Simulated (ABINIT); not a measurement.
A series of runs on PtSe2 (P-3m1).

```xyz
3
Lattice="3.7173 0.0000 0.0000 -1.8587 3.2193 0.0000 0.0000 0.0000 5.8201" Properties=species:S:1:pos:R:3 pbc="T T T"
Pt    0.0000    0.0000    0.0000
Se    1.8587    1.0731    4.5441
Se    0.0000    2.1462    1.2759
```

The cell is the Materials Project's (PBE, PBE+U or r2SCAN) relaxed one; the ions were relaxed with ABINIT. Spin-orbit coupling is left out unless a run names it.

Gaps on the mesh. One mesh (3×3×2), Godby-Needs plasmon pole, 125 bands in every cell; hydrostatic strain per length. The ions were relaxed in each strained cell. Program: ABINIT 10.8.3.

```tsv
run	strain (%)	LDA gap (eV)	G0W0 gap (eV)
-4 %	-4	0.289	0.809
-3 %	-3	0.435	0.984
-2 %	-2	0.569	1.144
-1 %	-1	0.699	1.298
+0 %	0	0.818	1.436
+2 %	2	1.041	1.695
+3 %	3	1.145	1.809
```

Fit the last column against the strain by a parabola and predict the withheld run, +1 % (strain = 1). How good is the prediction?

A parabola y = a + b x + c x² by least squares on 7 rows; the slopes between neighbouring rows, +0.1750, +0.1600, +0.1540, +0.1380, +0.1295 and +0.1140 eV per %, show how far the series bends.

G0W0: 1.439 +0.1377 x −0.0048 x² eV, with an r.m.s. residual of 0.002 eV. It predicts 1.572 eV; the run gave 1.574 eV, a miss of +0.002 eV, 0 % of the range of the series. The prediction is good.

At zero strain the slopes are +118 (LDA) and +138 (G0W0) meV per %. A change of 1 % in length is 3 % in volume, so the volume deformation potential of this gap is 4.59 eV in G0W0.

Limits: not at the basis limit; no spin polarisation; d states lean on the start; no spin-orbit coupling; coarse k mesh.

Wall times in the study that this comes from, which may hold more runs than are used here (ABINIT, LDA, PtSe2, 3 atoms, cutoff 48 Ha), on shared hosts:

| run | k-mesh | bands | screening cutoff | frequencies | hardware | runs | wall time |
| --- | --- | --- | --- | --- | --- | --- | --- |
| SCF | 6×6×4 | – | – | – | 8 MPI ranks of Arm Neoverse V2 | 8 | 39 to 42 s each |
| states at fixed density | 3×3×2 | 137 | – | – | 6 MPI ranks of Arm Neoverse V2 | 8 | 32 to 36 s each |
| screening | 3×3×2 | 125 | 4 Ha to 4.6 Ha | plasmon pole | 8 MPI ranks of Arm Neoverse V2 | 8 | 19 to 20 s each |
| G0W0 self-energy | 3×3×2 | 125 | 4 Ha to 4.6 Ha | plasmon pole | 8 MPI ranks of Arm Neoverse V2 | 8 | 5.3 to 6.9 s each |

Each time is that of one step. Some steps read the files of earlier runs, which need not all be listed here.

[Paths, hosts, dates, memory and timing lines, banners, echoed tables and standing remarks are left out of the program output.]

[Logs are printed without paths, hosts, clocks, repeated set-up lines and the standing remarks that a program may print on its own settings, such as how far it seeks lower states.]

[Runs of the session that timed out or met a known fault of the program may be left out.]

[Hosts, paths, dates, database ids (printed as entryN), source tags and the programs' standing remarks are cut or masked in the printed files.]

[G0W0 gaps are taken among the corrected bands and points alone; a level outside them can change the order at an edge.]

[Where the unnamed code stands beside ABINIT at settings called matched, ABINIT's density can come from a denser mesh and the files from another edition; pairs whose starting gaps differed by over 0.03 eV were left out, so agreement reads better than it is.]
